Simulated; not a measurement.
# Angle-resolved view of trilayer T-SnO2, part 2 of 2

Wanted: the bands by layer, the work function or ionisation potential, and valence spectra of trilayer T-SnO2.

DFT, r2SCAN, plane-wave PAW, default files, scalar-relativistic (the session's first sound run).

So far, gap on the k-mesh (eV): step 2 (the crystal that the slab is cut from) 2.61.

### Step 4. Bands by layer (continued)

Maxima picked by a test of local sharpness, so broad peaks and shoulders can be missing; peaks within 0.45 eV of a curve's cut are left out. Valence peaks, by row:

```csv
photon energy (eV),binding energy (eV),height (% of the maximum within 13 eV),main shell,its share (%)
21.2,6.266,12.31,O 2p,99.47
21.2,3.966,33.38,O 2p,94.7
21.2,3.166,33.67,O 2p,95.76
21.2,2.416,28.14,O 2p,96.87
21.2,1.366,52.33,O 2p,98.64
21.2,0.5163,100,O 2p,99.83
60,20.32,289.1,Sn 4d,99.15
60,6.266,14.08,O 2p,82.52
60,3.966,33.02,O 2p,90.84
60,2.416,27.84,O 2p,92.94
60,1.366,51.91,O 2p,95.11
60,0.5163,100,O 2p,95.26
150,20.37,31.81,Sn 4d,77.69
150,16.27,25.98,O 2s,89.29
150,6.266,15.39,O 2p,78.97
150,3.966,35.69,O 2p,87.87
150,2.416,28.48,O 2p,94.96
150,1.366,53.05,O 2p,96.8
150,0.5163,100,O 2p,99.23
1487,20.32,2323,Sn 4d,98.27
1487,16.37,357.8,Sn 4d,61.58
1487,6.266,72.09,Sn 5s,60.03
1487,4.016,84.17,Sn 5p,29.63
1487,2.466,46.98,O 2p,32.38
1487,1.366,63.49,O 2p,45.63
1487,0.5663,100,O 2p,55.91
8048,20.32,599.9,Sn 4d,96.29
8048,16.32,122.1,O 2s,45.55
8048,6.316,100,Sn 5s,91.98
8048,4.066,61.26,Sn 5p,46.78
8048,1.416,23.46,Sn 5p,50.85
8048,0.5663,19.55,Sn 4d,50.85
```

The planar mean, electrostatic potential oscillates, so the rows of the table below give means over windows of 2.58 Å about each position, cut where the curve ends. Its maxima inside the range that stand out by 2 % of the span (Å: eV): 8.8: -0.751, 11.3: 8.26, 13.9: -0.754, 16.5: 8.26, 19.1: -0.751. Its minima: 8.1: -7.61, 9.4: -7.63, 13.3: -7.63, 14.6: -7.63, 18.4: -7.63, 19.7: -7.61.

From the valence-band maximum. The planar mean, electrostatic potential by z; means over each step:

z (Å), planar mean, electrostatic potential (eV) and a bar from the least value:
```
     1.29       8.42 ##############################
     3.87       8.42 ##############################
     6.45       6.31 #########################
     9.03      -3.81 
    11.61       5.91 ########################
    14.19      -3.78 
    16.77       5.88 ########################
    19.35      -3.75 
    21.93       8.10 #############################
    24.51       8.42 ##############################
    27.09       8.42 ##############################
```

The intensity has structure finer than the step of the table below, so its rows give means over 1 eV, whole bins alone (the curve runs from -23.2 to 1.41 eV). Peaks (eV: height): O K -0.5: 100.0; O K, E along x -0.7: 82.1; O K, E along y -0.7: 82.1; O K, E along z -0.3: 187.

Shapes are the site's partial DOS without matrix elements, which overweights lines from ligand s bands. Table of intensity by emission energy less the core level's binding energy, zero at the valence-band maximum; means over each step; values in % of the unpolarised maximum:

```csv
emission energy less the core level's binding energy (eV),O K,"O K, E along x","O K, E along y","O K, E along z"
-22,0.284,0.242,0.242,0.367
-21,0.589,0.535,0.535,0.696
-20,0.592,0.582,0.582,0.613
-19,0.381,0.324,0.324,0.495
-18,0.350,0.262,0.262,0.528
-17,0.277,0.244,0.244,0.344
-16,0.229,0.242,0.242,0.203
-15,0.166,0.180,0.180,0.138
-14,0.152,0.167,0.167,0.121
-13,0.167,0.188,0.188,0.125
-12,0.201,0.231,0.231,0.141
-11,0.259,0.303,0.303,0.170
-10,0.359,0.431,0.431,0.217
-9,0.560,0.691,0.691,0.299
-8,1.12,1.44,1.44,0.473
-7,4.99,6.90,6.90,1.18
-6,11.5,15.7,15.7,3.23
-5,10.7,12.7,12.7,6.77
-4,30.1,33.8,33.8,22.6
-3,32.8,38.6,38.6,21.2
-2,34.6,38.5,38.5,26.8
-1,64.0,60.9,60.9,70.1
0,51.7,24.3,24.3,106
```

The broadened DOS, unweighted empty DOS by E, zero at the valence-band maximum; read off at these points:

```csv
E (eV),"broadened DOS, unweighted empty DOS (states/eV/cell)"
-0.94,0
-0.64,0
-0.44,0
-0.14,0
-0.04,0
0.06,0
0.36,0
0.56,0
0.86,0
1.06,0
1.36,0
1.56,0
1.86,2.5e-5
2.06,4.4e-4
2.36,0.00850
2.66,0.0527
2.86,0.132
3.16,0.291
3.36,0.356
3.66,0.482
3.86,0.588
4.16,0.649
4.36,0.616
4.66,0.811
4.86,1.01
5.16,0.999
5.46,1.48
5.66,2.09
5.96,3.26
6.16,3.91
6.26,3.91
6.46,3.52
6.66,3.07
6.96,2.19
7.16,1.68
7.46,1.75
7.66,2.16
7.96,2.70
8.16,2.79
8.46,2.89
```

The spectra weight each projected shell by its atomic cross section (Dirac–Hartree–Slater) and angular factor, for unpolarised light with the analyser at 54.7° from the beam. Broadening, on top of any smearing of the DOS itself: a Gaussian of 0.1 eV and a Lorentzian of 0.1 eV plus 0.08 times the binding energy (full widths), Fermi edge at 300 K. Each atom is damped by exp[−depth/(λ cos θ)], θ = 0° from the normal, λ from the universal curve. Curves are cut 10 eV under the photon energy, above any shell that the free atom's threshold puts out of reach, or at the lower edge of the window: 11.2 eV at 21.2 eV, 23.2 eV at 60 eV, 23.2 eV at 150 eV, 23.2 eV at 1486.7 eV and 23.2 eV at 8047.8 eV. Dipole terms alone, which is rough above 3 keV; no background, satellites or final-state effects.

Share of each shell in the spectrum's area (%), by photon energy:

```csv
shell,21.2 eV,60 eV,150 eV,1486.7 eV,8047.8 eV
O 2s,0.0,2.9,27.3,8.1,11.5
O 2p,98.1,18.9,53.1,1.6,0.4
Sn 5s,0.0,0.1,0.9,1.3,9.3
Sn 5p,1.9,0.1,0.5,1.2,4.7
Sn 4d,0.0,78.0,18.1,87.8,74.1
```

Cross sections used, in Mb an electron:

```csv
shell,21.2 eV,60 eV,150 eV,1486.7 eV,8047.8 eV
O 2s,-,0.41,0.15,9.4e-4,7.3e-6
O 2p,2.7,0.89,0.098,6.3e-5,9.4e-8
Sn 5s,0.0091,0.050,0.020,6.1e-4,2.4e-5
Sn 5p,0.64,0.028,0.0077,3.7e-4,7.9e-6
Sn 4d,-,4.0,0.036,0.0037,1.7e-5
```

Regions along c: top from 16.5 to 24.0 Å, middle from 11.3 to 16.5 Å.

States with weight above 0.08 nearest the zero at K of the zone, within the window kept, -6.6 to 5.3 eV (levels that the program groups as degenerate share a row):

```csv
E (eV),"weight, total","weight, top","weight, middle"
-6.56,1.00,0.31,0.39
-3.83,2.00,0.46,1.08
-3.77,2.00,0.99,0.02
-3.72,2.00,0.55,0.91
-2.76,1.00,0.23,0.54
-2.71,1.00,0.50,0.00
-2.66,1.00,0.27,0.46
-0.45,2.00,0.50,1.01
-0.29,2.00,1.00,0.00
-0.11,2.00,0.51,0.99
```

States with weight above 0.08 nearest the zero at Γ of the zone, within the window kept, -6.6 to 5.3 eV (levels that the program groups as degenerate share a row):

```csv
E (eV),"weight, total","weight, top","weight, middle"
-1.44,2.00,0.38,1.24
-1.42,2.00,1.00,0.00
-1.41,2.00,0.62,0.76
-1.07,1.00,0.25,0.49
-1.00,2.00,0.39,1.21
-0.98,2.00,1.00,0.00
-0.97,2.00,0.61,0.79
-0.80,1.00,0.49,0.01
-0.53,1.00,0.26,0.49
2.71,1.00,0.26,0.48
```

States with weight above 0.08 nearest the zero at M of the zone, within the window kept, -6.6 to 5.3 eV (levels that the program groups as degenerate share a row):

```csv
E (eV),"weight, total","weight, top","weight, middle"
-3.23,1.00,0.33,0.35
-1.42,1.00,0.24,0.52
-1.29,1.00,0.49,0.02
-1.15,1.00,0.27,0.46
-0.55,1.00,0.22,0.55
-0.52,1.00,0.50,0.00
-0.51,1.00,0.28,0.45
-0.48,1.00,0.27,0.46
-0.30,1.00,0.49,0.02
-0.13,1.00,0.24,0.52
```

The largest force component on a free atom is 0.034 eV/Å, a little over the usual target of 0.03 eV/Å.

### Step 5. With spin–orbit coupling

This step: DFT, r2SCAN, plane-wave PAW, default files, with spin-orbit coupling.

Spin–orbit coupling splits and shifts levels of heavy atoms, so the bands are solved again with spinors.

input.yaml reads:

```yaml
crystal:
  lattice:
    - [3.2305756169, -3.0e-10, 0.0]
    - [-1.6152878082, 2.7977605532, 0.0]
    - [0.0, 0.0, 27.8221658511]
  atoms:
    - { symbol: O, position: [0.3333333333, 0.6666666667, 0.7201463087] }
    - { symbol: Sn, position: [0.0, 0.0, 0.6851977379] }
    - { symbol: O, position: [0.6666666667, 0.3333333333, 0.6502866122] }
    - { symbol: O, position: [0.6666666667, 0.3333333333, 0.5349061788] }
    - { symbol: Sn, position: [0.0, 0.0, 0.5] }
    - { symbol: O, position: [0.3333333333, 0.6666666667, 0.4650938212] }
    - { symbol: O, position: [0.3333333333, 0.6666666667, 0.3497133878] }
    - { symbol: Sn, position: [0.0, 0.0, 0.3148022621] }
    - { symbol: O, position: [0.6666666667, 0.3333333333, 0.2798536913] }
kpoints:
  mp_grid: { grid: [12, 12, 1] }
  band_path:
    path:
      - [0.3333333333333, 0.3333333333333, 0.0]
      - [0.0, 0.0, 0.0]
      - [0.5, 0.0, 0.0]
      - [0.3333333333333, 0.3333333333333, 0.0]
    npoints: 20
scf:
  occupations: { method: fermi_dirac, width: 0.02 }
  n_extra_bands: 18
hamiltonian:
  xc: r2scan
  pseudopotentials: { kind: paw_fr }
output:
  forces: true
  write_potential: true
  volumetric_format: []
  fatbands: true
magnetization:
  noncollinear: true
  spin_orbit: true
```

Command:

```
dft run input.yaml --threads 4 --pin off --max-ram 8192MiB --backend cpu --events-out ev --progress --plain --runs-dir out
```

Run time: 4.4 min. Hardware: 4 threads of Arm Neoverse V2, shared host; peak memory 3.2 GiB.

This step gave:

```
free energy                                                         : -21495.5859 eV
Fermi energy                                                        : 0.3136 eV
gap on the k-mesh                                                   : 2.716 eV
gap on the path                                                     : 2.716 eV
least direct gap on the path                                        : 3.247 eV
valence top on path                                                 : 0 eV
upper vacuum level less the lowest empty level (Kohn–Sham affinity) : 5.708 eV
```

Electronic bands along the path, in eV, zero at the valence-band maximum; v1 is the highest filled band, c1 the lowest empty one:

```csv
point,v4,v3,v2,v1,c1,c2
K,-0.12,-0.12,-0.10,-0.10,7.00,7.00
halfway,-0.23,-0.23,-0.07,-0.07,5.48,5.48
Γ,-0.80,-0.80,-0.53,-0.53,2.72,2.72
halfway,-0.31,-0.31,-0.13,-0.13,5.00,5.00
M,-0.30,-0.30,-0.13,-0.13,6.02,6.02
halfway,-0.17,-0.17,-0.05,-0.05,6.53,6.53
K,-0.12,-0.12,-0.10,-0.10,7.00,7.00
```

The two runs compared:

```csv
quantity,this run,base run,difference
"ionisation potential, upper face (eV)",8.4249,8.4246,3.0e-4
upper vacuum level less the lowest empty level (Kohn–Sham affinity) (eV),5.7085,5.7124,-0.00390
gap on the k-mesh (eV),2.7164,2.7123,0.00418
```

On this path the gap is indirect, 2.72 eV, with the valence top between K and Γ and the conduction bottom at Γ. The least direct gap is 3.25 eV.

### Step 6. Summary of results

* ionisation potential: 8.42 eV
* electron affinity (Kohn–Sham): 5.71 eV

What this shows: The valence top of trilayer T-SnO2 lies 8.42 eV below the vacuum and the lowest empty level 5.71 eV without spin–orbit coupling (8.42 and 5.71 eV with it). The gap on the path is indirect, from a point between K and Γ to Γ; with spin–orbit coupling it is indirect, from a point between K and Γ to Γ, 2.72 eV. The scalar-relativistic gap is 0.10 eV wider than in the crystal as given, the usual direction, since the bands that disperse along the stacking narrow in few sheets; relaxation of the sheet may add to it. At 21.2 eV the valence spectrum has its highest listed peaks within 10.8 eV at 0.5 eV (O 2p), 1.4 eV (O 2p), 2.4 eV (O 2p), 3.2 eV (O 2p) and 4.0 eV (O 2p). At 1486.7 eV the valence spectrum has its highest listed peaks within 13 eV at 0.6 eV (O 2p), 1.4 eV (mixed, O 2p leading), 2.5 eV (mixed, O 2p leading), 4.0 eV (mixed, Sn 5p leading) and 6.3 eV (Sn 5s), and the deeper Sn 4d line at 20.3 eV is higher still (without the spin–orbit splitting that a measurement shows). The shell named is the one with most of the intensity, cross sections included, not always the one with most states there. With spin-orbit coupling on, the ionisation potential stays within 0.02 eV. The structure comes from a computed Materials Project entry, not from a measurement. The in-plane lattice is the parent's, not this functional's own, and band edges are sensitive to such strain. Semilocal functionals put filled localised shells such as Sn 4d too near the top of the filled states. The affinity uses the Kohn–Sham gap, which is too small, so the true affinity is lower and the true ionisation potential usually higher.

[Logs are printed without paths, hosts, clocks, repeated set-up lines and the standing remarks that a program may print on its own settings, such as how far it seeks lower states.]

[Hosts, paths, dates, database ids (printed as entryN), source tags and the programs' standing remarks are cut or masked in the printed files.]

[Maps of the electrostatic potential energy from the program leave out the sawtooth potential of an applied field or a dipole correction, so their vacuum need not be flat; work functions include it.]
